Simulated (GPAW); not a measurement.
**How the plane-wave cutoff moves the magnetism of TbN**

Wanted: the cheapest choice of the plane-wave cutoff that holds the magnetic results of TbN.

Calculated with GPAW 26.7.0; PBE with U = 3.6 eV on Tb f; plane waves with GPAW's PAW setups, scalar-relativistic.

### 1. The structure

Symmetry: Fm-3m, No. 225, cubic system. The conventional cell has a = 4.933 Å, b = 4.933 Å, c = 4.933 Å, α = 90.00°, β = 90.00°, γ = 90.00°. Nearest to Tb lie 6 N at 2.47 Å. Nearest to N lie 6 Tb at 2.47 Å. Farther neighbours and most contacts between anions are not listed.

### 2. Rung 1 (250 eV), start ferro +

The ladder starts at a low cutoff and climbs, to see from where on the results stand still.

order1.py reads:

```python
import json
import numpy as np
from ase import Atoms
from ase.parallel import paropen, parprint
from gpaw import GPAW

atoms = Atoms(['Tb', 'N'],
    cell=[[0.0, 2.4665, 2.4665],
         [2.4665, 0.0, 2.4665],
         [2.4665, 2.4665, 0.0]],
    scaled_positions=[[0.0, 0.0, 0.0],
         [0.5, 0.5, 0.5]],
    pbc=True,
    magmoms=[6.0, 0.0])
atoms.calc = GPAW(mode={'name': 'pw', 'ecut': 250},
    xc='PBE',
    kpts={'size': (8, 8, 8), 'gamma': True},
    occupations={'name': 'fermi-dirac', 'width': 0.02},
    convergence={'density': 1e-05, 'energy': 1e-05},
    maxiter=200,
    setups={'Tb': ':f,3.6'},
    symmetry={'tolerance': 1e-4},
    txt='order1.txt')
e = atoms.get_potential_energy(force_consistent=True)
res = {'free_energy': e, 'energy_sigma0': atoms.get_potential_energy(), 'fermi_energy': atoms.calc.get_fermi_level()}
res['moments'] = atoms.get_magnetic_moments().tolist()
res['total'] = atoms.get_magnetic_moment()
parprint('site moments (muB):', np.round(res['moments'], 3))
parprint(f"total moment: {res['total']:.3f} muB")
parprint(f'free energy: {e:.6f} eV')
atoms.calc.write('order1.gpw')
with paropen('results.json', 'w') as f:
    json.dump(res, f)
```

On the command line:

```
$ OMP_NUM_THREADS=1 python3 order1.py > order1.log
```

Numbers of over 12 decimals in the logs are rounded to 6 here.

The log of the run:

```text
site moments (muB): [ 5.943 -0.029]
total moment: 6.000 muB
free energy: -10.326669 eV

--- order1.txt ---
Input parameters:
  mode=PW(ecut=250),
  convergence={'density': 1e-05, 'energy': 1e-05},
  kpts=MonkhorstPack(size=(8, 8, 8), gamma=True),
  maxiter=200,
  occupations=Occupations(name='fermi-dirac', width=0.02),
  setups={'Tb': ':f,3.6'},
  symmetry=Symmetry(tolerance=0.0001),
  xc=XC(name='PBE')

Diagonalizing LCAO Hamiltonian
Converting LCAO to pw mode

               N

       Tb

Atoms  # Å, Bohr magnetons
|   | symbol |        x |        y |        z |    initial magnetic moments |
|---|--------|----------|----------|----------|-----------------------------|
| 0 |     Tb | 0.000000 | 0.000000 | 0.000000 | ( 0.0000,  0.0000,  6.0000) |
| 1 |      N | 2.466500 | 2.466500 | 2.466500 | ( 0.0000,  0.0000,  0.0000) |

Unit cell  # Å
| periodic |        x |        y |        z |  lengths |    angles |
|----------|----------|----------|----------|----------|-----------|
|      yes | 0.000000 | 2.466500 | 2.466500 | 3.488158 | 60.000000 |
|      yes | 2.466500 | 0.000000 | 2.466500 | 3.488158 | 60.000000 |
|      yes | 2.466500 | 2.466500 | 0.000000 | 3.488158 | 60.000000 |

Number of symmetries: 48

BZ-sampling:
  Number of BZ points: 512
  Number of IBZ points: 29

  Monkhorst-Pack size: [8, 8, 8]
  Monkhorst-Pack shift: [0.0625, 0.0625, 0.0625]

Plane wave coefficients: 290
Cutoff: 250.0 eV

Spin-components: 2 (collinear spins)
Bands:           22
Projectors:      13
Spin-degeneracy: 1
Datatype:        complex128

Parallelization:
  kpt:    1
  domain: 1
  band:   1

Density:
  Valence electrons: 24.0
  Components: 2
  Grid points: [14 14 14]
  Charge: 0.0  # |e|

Potential:
  Grid points: [14 14 14]

[... setups left out ...]
Reference energy: -320096.968121  # eV

eigensolver:
  PPCG
  Converge bands: occupied
  niter=2

density mixing:
  MSR1-Mixer
  Pratt-step length: 0.05
  Maximum mixing coefficient: 0.75
  Old densities: 10
  SVD Regularization: 0.005
  Good broyden scale: 1.0
  Trust region scale: 1.0
  Backstep threshold: 4.0
  History deletion threshold: 6.0
  Fourier metric: weight=20.0, sigma=0.015

occupation numbers:
  Fermi-Dirac:
    width: 0.0200  # eV

poisson solver:
  ecut: 2000.0  # eV

xc functional:
  name: PBE with 2 nearest neighbor stencil

convergence criteria:
- Maximum integral of absolute [dens]ity change: 1e-05 electrons / valence electron
- Maximum [total energy] change in last 3 cyles: 1e-05 eV / valence electron
- Maximum integral of absolute [eigenst]ate change: 4e-08 eV^2 / valence electron
maximum number of iterations: 200

SCF iterations
|iter     |      energy | eigst |  dens |  magmom |
|---------|-------------|-------|-------|---------|
|iter:   1|       0s |   -9.437319 | -0.45 |       |  +5.8330|
|iter:   2|       2s |   -9.402751 | -3.18 | -0.93 |  +5.8432|
|iter:   3|       4s |  -19.326963 | -1.12 | -0.95 |  +6.3338|
|iter:   4|       6s |   -9.843741 | -1.00 | -0.21 |  +6.0529|
|iter:   5|       8s |  -10.093836 | -3.29 | -1.44 |  +6.0807|
|iter:   6|      10s |  -10.255710 | -3.70 | -2.01 |  +6.0543|
|iter:   7|      12s |  -10.315993 | -3.86 | -2.17 |  +6.0415|
|iter:   8|      14s |  -10.326410 | -4.23 | -2.31 |  +6.0242|
|iter:   9|      16s |  -10.327565 | -4.88 | -2.44 |  +6.0236|
|iter:  10|      18s |  -10.323890 | -4.37 | -2.58 |  +6.0100|
|iter:  11|      20s |  -10.326312 | -5.27 | -2.90 |  +6.0090|
|iter:  12|      22s |  -10.326518 | -5.75 | -3.14 |  +6.0022|
|iter:  13|      24s |  -10.326515c| -6.60 | -3.59 |  +6.0001|
|iter:  14|      26s |  -10.326515c| -7.39 | -4.00 |  +6.0000|
|iter:  15|      28s |  -10.326515c| -8.49c| -4.40 |  +5.9998|
|iter:  16|      29s |  -10.326515c| -7.88c| -4.80 |  +5.9998|
|iter:  17|      31s |  -10.326515c| -8.53c| -5.78c|  +5.9999|

Converged in 17 steps
Energy contributions relative to reference atoms: (reference = -320096.968121)

Energy contributions:
  Kinetic:         -83.627984
  Coulomb:          80.048838
  Zero:              2.623768
  External:          0.000000
  Xc:               -9.370984
  Entropy:          -0.000307
  Spinorbit:         0.000000
  ----------------------------
  Free energy:     -10.326669
  Extrapolated:    -10.326515

dipole moment: (-26.948680, -26.948680, -26.948680)  # |e|*Ang

Total magnetic moment: (0.000000, 0.000000, 5.999865)

Local magnetic moments
|        x |        y |         z |
|----------|----------|-----------|
| 0.000000 | 0.000000 |  5.943280 |  # Tb   0
| 0.000000 | 0.000000 | -0.029255 |  # N    1

Fermi level: 10.752
Eigenvalues  # (at kpt = [0.000, 0.000, 0.000])
| band index |      eig [eV] | occ [0-1] |      eig [eV] | occ [0-1] |
|------------|---------------|-----------|---------------|-----------|
|          0 |       -34.378 |     1.000 |       -31.715 |     1.000 |
|        ... |               |           |               |           |
|          3 |       -10.447 |     1.000 |        -8.492 |     1.000 |
|          4 |        -4.232 |     1.000 |        -4.251 |     1.000 |
|          5 |         4.959 |     1.000 |         9.902 |     1.000 |
|          6 |         4.959 |     1.000 |        10.198 |     1.000 |
|          7 |         4.959 |     1.000 |        10.199 |     1.000 |
|          8 |         5.339 |     1.000 |        10.199 |     1.000 |
|          9 |         5.339 |     1.000 |        13.596 |     0.000 |
|         10 |         5.339 |     1.000 |        13.596 |     0.000 |
|         11 |         6.168 |     1.000 |        13.596 |     0.000 |
|         12 |        10.946 |     0.000 |        13.756 |     0.000 |
|         13 |        10.947 |     0.000 |        14.040 |     0.000 |
|         14 |        10.947 |     0.000 |        14.040 |     0.000 |
|         15 |        13.375 |     0.000 |        14.040 |     0.000 |
|         16 |        13.460 |     0.000 |        14.462 |     0.000 |
|         17 |        13.460 |     0.000 |        14.462 |     0.000 |
|        ... |               |           |               |           |
|         21 |        21.586 |     0.000 |        22.035 |     0.000 |

No gap
No difference between direct/indirect transitions
```

Elapsed: 37 s, on 1 MPI rank of Arm Neoverse N1, shared host; peak memory 0.15 GiB.

Read from the output:

* magnetization: 6.000 μB
* final state: ferromagnetic
* largest moment: 5.943 μB

After 17 cycles the largest moment stands at 5.94 μB.

### 3. Rung 1 (250 eV), start antiferro q=(0,1/2,1/2) +-

The second start gives the energy difference between the two end states, the quantity that is followed up the ladder. Its q is in fractions of the reciprocal vectors of the first run's cell.

order2.py is the script of step 2 with these lines changed:

```diff
@@ -6,13 +6,15 @@
 
-atoms = Atoms(['Tb', 'N'],
+atoms = Atoms(['Tb', 'Tb', 'N', 'N'],
     cell=[[0.0, 2.4665, 2.4665],
-         [2.4665, 0.0, 2.4665],
-         [2.4665, 2.4665, 0.0]],
+         [4.933, 0.0, 4.933],
+         [4.933, 2.4665, 2.4665]],
     scaled_positions=[[0.0, 0.0, 0.0],
+         [0.0, 0.5, 0.0],
+         [0.5, 0.0, 0.5],
          [0.5, 0.5, 0.5]],
     pbc=True,
-    magmoms=[6.0, 0.0])
+    magmoms=[6.0, -6.0, 0.0, 0.0])
 atoms.calc = GPAW(mode={'name': 'pw', 'ecut': 250},
     xc='PBE',
-    kpts={'size': (8, 8, 8), 'gamma': True},
+    kpts={'size': (8, 4, 8), 'gamma': True},
     occupations={'name': 'fermi-dirac', 'width': 0.02},
@@ -22,3 +24,3 @@
     symmetry={'tolerance': 1e-4},
-    txt='order1.txt')
+    txt='order2.txt')
 e = atoms.get_potential_energy(force_consistent=True)
@@ -30,3 +32,3 @@
 parprint(f'free energy: {e:.6f} eV')
-atoms.calc.write('order1.gpw')
+atoms.calc.write('order2.gpw')
 with paropen('results.json', 'w') as f:
```

On the command line:

```
$ OMP_NUM_THREADS=1 python3 order2.py > order2.log
```

The log of the run:

```text
UserWarning: The angles between your unit-cell vectors are 30.0, 54.7 and 60.0 degrees.  Results may be wrong!  Please Niggli-reduce your unit-cell so that the angles are closer to 90 degrees:

  from ase.build import niggli_reduce
  niggli_reduce(atoms)

UserWarning: Initial realspace grid (14,27,24) inconsistent with symmetries.
UserWarning: Using symmetrized grid: (27,27,27).

site moments (muB): [ 5.928 -5.928  0.01  -0.01 ]
total moment: 0.000 muB
free energy: -20.642101 eV

--- order2.txt ---
Input parameters:
  mode=PW(ecut=250),
  convergence={'density': 1e-05, 'energy': 1e-05},
  kpts=MonkhorstPack(size=(8, 4, 8), gamma=True),
  maxiter=200,
  occupations=Occupations(name='fermi-dirac', width=0.02),
  setups={'Tb': ':f,3.6'},
  symmetry=Symmetry(tolerance=0.0001),
  xc=XC(name='PBE')

Diagonalizing LCAO Hamiltonian
Converting LCAO to pw mode

                     N

               N
             Tb

       Tb

Atoms  # Å, Bohr magnetons
|   | symbol |        x |        y |        z |    initial magnetic moments |
|---|--------|----------|----------|----------|-----------------------------|
| 0 |     Tb | 0.000000 | 0.000000 | 0.000000 | ( 0.0000,  0.0000,  6.0000) |
| 1 |     Tb | 2.466500 | 0.000000 | 2.466500 | ( 0.0000,  0.0000, -6.0000) |
| 2 |      N | 2.466500 | 2.466500 | 2.466500 | ( 0.0000,  0.0000,  0.0000) |
| 3 |      N | 4.933000 | 2.466500 | 4.933000 | ( 0.0000,  0.0000,  0.0000) |

Number of symmetries: 4

BZ-sampling:
  Number of BZ points: 256
  Number of IBZ points: 78

  Monkhorst-Pack size: [8, 4, 8]
  Monkhorst-Pack shift: [0.0625, 0.125, 0.0625]

Plane wave coefficients: 580
[...]
|iter:  19|     635s |  -20.641904c| -8.49c| -5.55c|  +0.0000|

Converged in 19 steps
Energy contributions relative to reference atoms: (reference = -640193.936242)

Energy contributions:
  Kinetic:        -166.636079
  Coulomb:         159.528252
  Zero:              5.241987
  External:          0.000000
  Xc:              -18.775867
  Entropy:          -0.000394
  Spinorbit:         0.000000
  ----------------------------
  Free energy:     -20.642101
  Extrapolated:    -20.641904

dipole moment: (-93.385718, -53.893425, -93.385718)  # |e|*Ang

Total magnetic moment: (0.000000, 0.000000, 0.000001)

Local magnetic moments
|        x |        y |         z |
|----------|----------|-----------|
| 0.000000 | 0.000000 |  5.928075 |  # Tb   0
| 0.000000 | 0.000000 | -5.928073 |  # Tb   1
| 0.000000 | 0.000000 |  0.010284 |  # N    2
| 0.000000 | 0.000000 | -0.010288 |  # N    3

Fermi level: 10.645
Eigenvalues  # (at kpt = [0.000, 0.000, 0.000])
| band index |      eig [eV] | occ [0-1] |      eig [eV] | occ [0-1] |
|------------|---------------|-----------|---------------|-----------|
|          0 |       -34.315 |     1.000 |       -34.315 |     1.000 |
|        ... |               |           |               |           |
|         15 |         5.327 |     1.000 |         5.326 |     1.000 |
|         16 |         6.246 |     1.000 |         6.246 |     1.000 |
|         17 |         9.650 |     1.000 |         9.650 |     1.000 |
|         18 |        10.045 |     1.000 |        10.045 |     1.000 |
[...]
|         28 |        13.654 |     0.000 |        13.654 |     0.000 |
|         29 |        13.730 |     0.000 |        13.741 |     0.000 |
|         30 |        13.733 |     0.000 |        13.763 |     0.000 |
|        ... |               |           |               |           |
|         32 |        14.320 |     0.000 |        14.320 |     0.000 |

No gap
No difference between direct/indirect transitions
```

Wall time 12 min (1 MPI rank); peak memory 0.27 GiB.

The program warns that the cell vectors are strongly skewed. A reduced cell would be the safer input.

Spin moment in the augmentation sphere by atom:

| atom | spin moment in the augmentation sphere (μB) |
| --- | --- |
| Tb1 | 5.93 |
| Tb2 | -5.93 |
| N3 | 0.01 |
| N4 | -0.01 |

Read from the output:

```
magnetization : 0 μB
final state   : antiferromagnetic
```

This start lies +5.6 meV a seeded atom from the first; its largest moment is 5.93 μB.

### 4. Rung 2 (325 eV), start ferro +

order1.py is the script of step 2 with these lines changed:

```diff
@@ -14,3 +14,3 @@
     magmoms=[6.0, 0.0])
-atoms.calc = GPAW(mode={'name': 'pw', 'ecut': 250},
+atoms.calc = GPAW(mode={'name': 'pw', 'ecut': 325},
     xc='PBE',
```

On the command line:

```
$ OMP_NUM_THREADS=1 python3 order1.py > order1.log
```

The log of the run:

```text
site moments (muB): [ 5.937 -0.033]
total moment: 6.000 muB
free energy: -14.663733 eV

--- order1.txt ---
Input parameters:
  mode=PW(ecut=325),
  convergence={'density': 1e-05, 'energy': 1e-05},
  kpts=MonkhorstPack(size=(8, 8, 8), gamma=True),
  maxiter=200,
  occupations=Occupations(name='fermi-dirac', width=0.02),
  setups={'Tb': ':f,3.6'},
  symmetry=Symmetry(tolerance=0.0001),
  xc=XC(name='PBE')

[...]
|          6 |         4.860 |     1.000 |        10.030 |     1.000 |
[...]
|         15 |        13.385 |     0.000 |        14.047 |     0.000 |
|         16 |        13.385 |     0.000 |        14.376 |     0.000 |
|         17 |        13.385 |     0.000 |        14.377 |     0.000 |
|        ... |               |           |               |           |
|         21 |        21.519 |     0.000 |        21.952 |     0.000 |

No gap
No difference between direct/indirect transitions


[key lines of the parts left out:]
Free energy:     -14.663733
Converged in 12 steps
dipole moment: (-26.942567, -26.942567, -26.942567)  # |e|*Ang
Fermi level: 10.595
```

Run time: 30 s. Hardware: 1 MPI rank; peak memory 0.15 GiB.

This step gave:

- magnetization: 6.000 μB
- final state: ferromagnetic
- largest moment: 5.937 μB

The largest moment moves by -0.01 μB from rung 1, at 0.80 times its CPU time.

### 5. Rung 2 (325 eV), start antiferro q=(0,1/2,1/2) +-

order2.py is the script of step 3 with these lines changed:

```diff
@@ -16,3 +16,3 @@
     magmoms=[6.0, -6.0, 0.0, 0.0])
-atoms.calc = GPAW(mode={'name': 'pw', 'ecut': 250},
+atoms.calc = GPAW(mode={'name': 'pw', 'ecut': 325},
     xc='PBE',
```

On the command line:

```
$ OMP_NUM_THREADS=1 python3 order2.py > order2.log
```

The log of the run:

```text
UserWarning: The angles between your unit-cell vectors are 30.0, 54.7 and 60.0 degrees.  Results may be wrong!  Please Niggli-reduce your unit-cell so that the angles are closer to 90 degrees:

  from ase.build import niggli_reduce
  niggli_reduce(atoms)

UserWarning: Initial realspace grid (15,30,27) inconsistent with symmetries.
UserWarning: Using symmetrized grid: (30,30,30).

[...]
|         17 |         9.370 |     1.000 |         9.370 |     1.000 |
[...]
|         27 |        13.536 |     0.000 |        13.536 |     0.000 |
|         28 |        13.650 |     0.000 |        13.650 |     0.000 |
|         29 |        13.653 |     0.000 |        13.653 |     0.000 |
|        ... |               |           |               |           |
|         32 |        14.222 |     0.000 |        14.222 |     0.000 |

No gap
No difference between direct/indirect transitions


[key lines of the parts left out:]
Free energy:     -29.315633
Converged in 13 steps
dipole moment: (-93.258505, -53.881105, -93.258505)  # |e|*Ang
Fermi level: 10.528
```

Wall time 9.7 min (1 MPI rank); peak memory 0.32 GiB.

This step gave:

```
magnetization  : 0 μB
final state    : antiferromagnetic
largest moment : 5.922 μB
```

This start lies +5.9 meV a seeded atom from the first, a change of +0.3 meV since rung 1; its largest moment is 5.92 μB.

### 6. Rung 3 (400 eV), start ferro +

order1.py is the script of step 4 with these lines changed:

```diff
@@ -14,3 +14,3 @@
     magmoms=[6.0, 0.0])
-atoms.calc = GPAW(mode={'name': 'pw', 'ecut': 325},
+atoms.calc = GPAW(mode={'name': 'pw', 'ecut': 400},
     xc='PBE',
```

On the command line:

```
$ OMP_NUM_THREADS=1 python3 order1.py > order1.log
```

The log of the run:

```text
site moments (muB): [ 5.941 -0.034]
total moment: 6.000 muB
free energy: -16.956849 eV

--- order1.txt ---
Input parameters:
  mode=PW(ecut=400),
  convergence={'density': 1e-05, 'energy': 1e-05},
  kpts=MonkhorstPack(size=(8, 8, 8), gamma=True),
  maxiter=200,
  occupations=Occupations(name='fermi-dirac', width=0.02),
  setups={'Tb': ':f,3.6'},
  symmetry=Symmetry(tolerance=0.0001),
  xc=XC(name='PBE')

[...]
|          6 |         4.710 |     1.000 |         9.970 |     1.000 |
[...]
|         15 |        13.335 |     0.000 |        14.188 |     0.000 |
|         16 |        13.335 |     0.000 |        14.218 |     0.000 |
|         17 |        13.335 |     0.000 |        14.218 |     0.000 |
|        ... |               |           |               |           |
|         21 |        21.448 |     0.000 |        21.886 |     0.000 |

No gap
No difference between direct/indirect transitions


[key lines of the parts left out:]
Free energy:     -16.956849
Converged in 13 steps
dipole moment: (-26.941807, -26.941807, -26.941807)  # |e|*Ang
Fermi level: 10.506
```

It took 53 s on 1 MPI rank; peak memory 0.17 GiB.

This step gave:

```yaml
magnetization: 6.000 μB
final_state: ferromagnetic
largest_moment: 5.941 μB
```

The largest moment is that of rung 2, at 1.8 times its CPU time.

### 7. Rung 3 (400 eV), start antiferro q=(0,1/2,1/2) +-

order2.py is the script of step 5 with these lines changed:

```diff
@@ -16,3 +16,3 @@
     magmoms=[6.0, -6.0, 0.0, 0.0])
-atoms.calc = GPAW(mode={'name': 'pw', 'ecut': 325},
+atoms.calc = GPAW(mode={'name': 'pw', 'ecut': 400},
     xc='PBE',
```

On the command line:

```
$ OMP_NUM_THREADS=1 python3 order2.py > order2.log
```

The log of the run:

```text
UserWarning: The angles between your unit-cell vectors are 30.0, 54.7 and 60.0 degrees.  Results may be wrong!  Please Niggli-reduce your unit-cell so that the angles are closer to 90 degrees:

  from ase.build import niggli_reduce
  niggli_reduce(atoms)

UserWarning: Initial realspace grid (18,35,28) inconsistent with symmetries.
UserWarning: Using symmetrized grid: (35,35,35).

[...]
|         29 |        13.603 |     0.000 |        13.603 |     0.000 |
|         30 |        13.891 |     0.000 |        13.636 |     0.000 |
|         31 |        14.070 |     0.000 |        13.891 |     0.000 |
|         32 |        14.070 |     0.000 |        14.070 |     0.000 |

Gap: 0.035 eV
Transition (v -> c):
  (s=1, k=0, n=23, [0.00, 0.00, 0.00]) -> (s=1, k=0, n=24, [0.00, 0.00, 0.00])
No difference between direct/indirect transitions


[key lines of the parts left out:]
Free energy:     -33.902930
Converged in 15 steps
dipole moment: (-93.176188, -53.878527, -93.176188)  # |e|*Ang
Fermi level: 10.462
```

Run time: 20 min. Hardware: 1 MPI rank; peak memory 0.41 GiB.

Read from the output:

| Quantity | Value |
| --- | --- |
| magnetization | 0 μB |
| final state | antiferromagnetic |
| largest moment | 5.925 μB |

This start lies +5.4 meV a seeded atom from the first, a change of -0.5 meV since rung 2; its largest moment is 5.93 μB.

(Continued in part 2 of 2.)

[Logs and program files are shortened in this print: banners, set-up blocks, solver, clock and traceback lines can be left out without a mark of their own.]

[Logs are printed without paths, hosts, clocks, repeated set-up lines and the standing remarks that a program may print on its own settings, such as how far it seeks lower states.]

[Hosts, paths, dates, database ids (printed as entryN), source tags and the programs' standing remarks are cut or masked in the printed files.]

[Where a cell is said to come from a database of computed structures, the database is the Materials Project.]
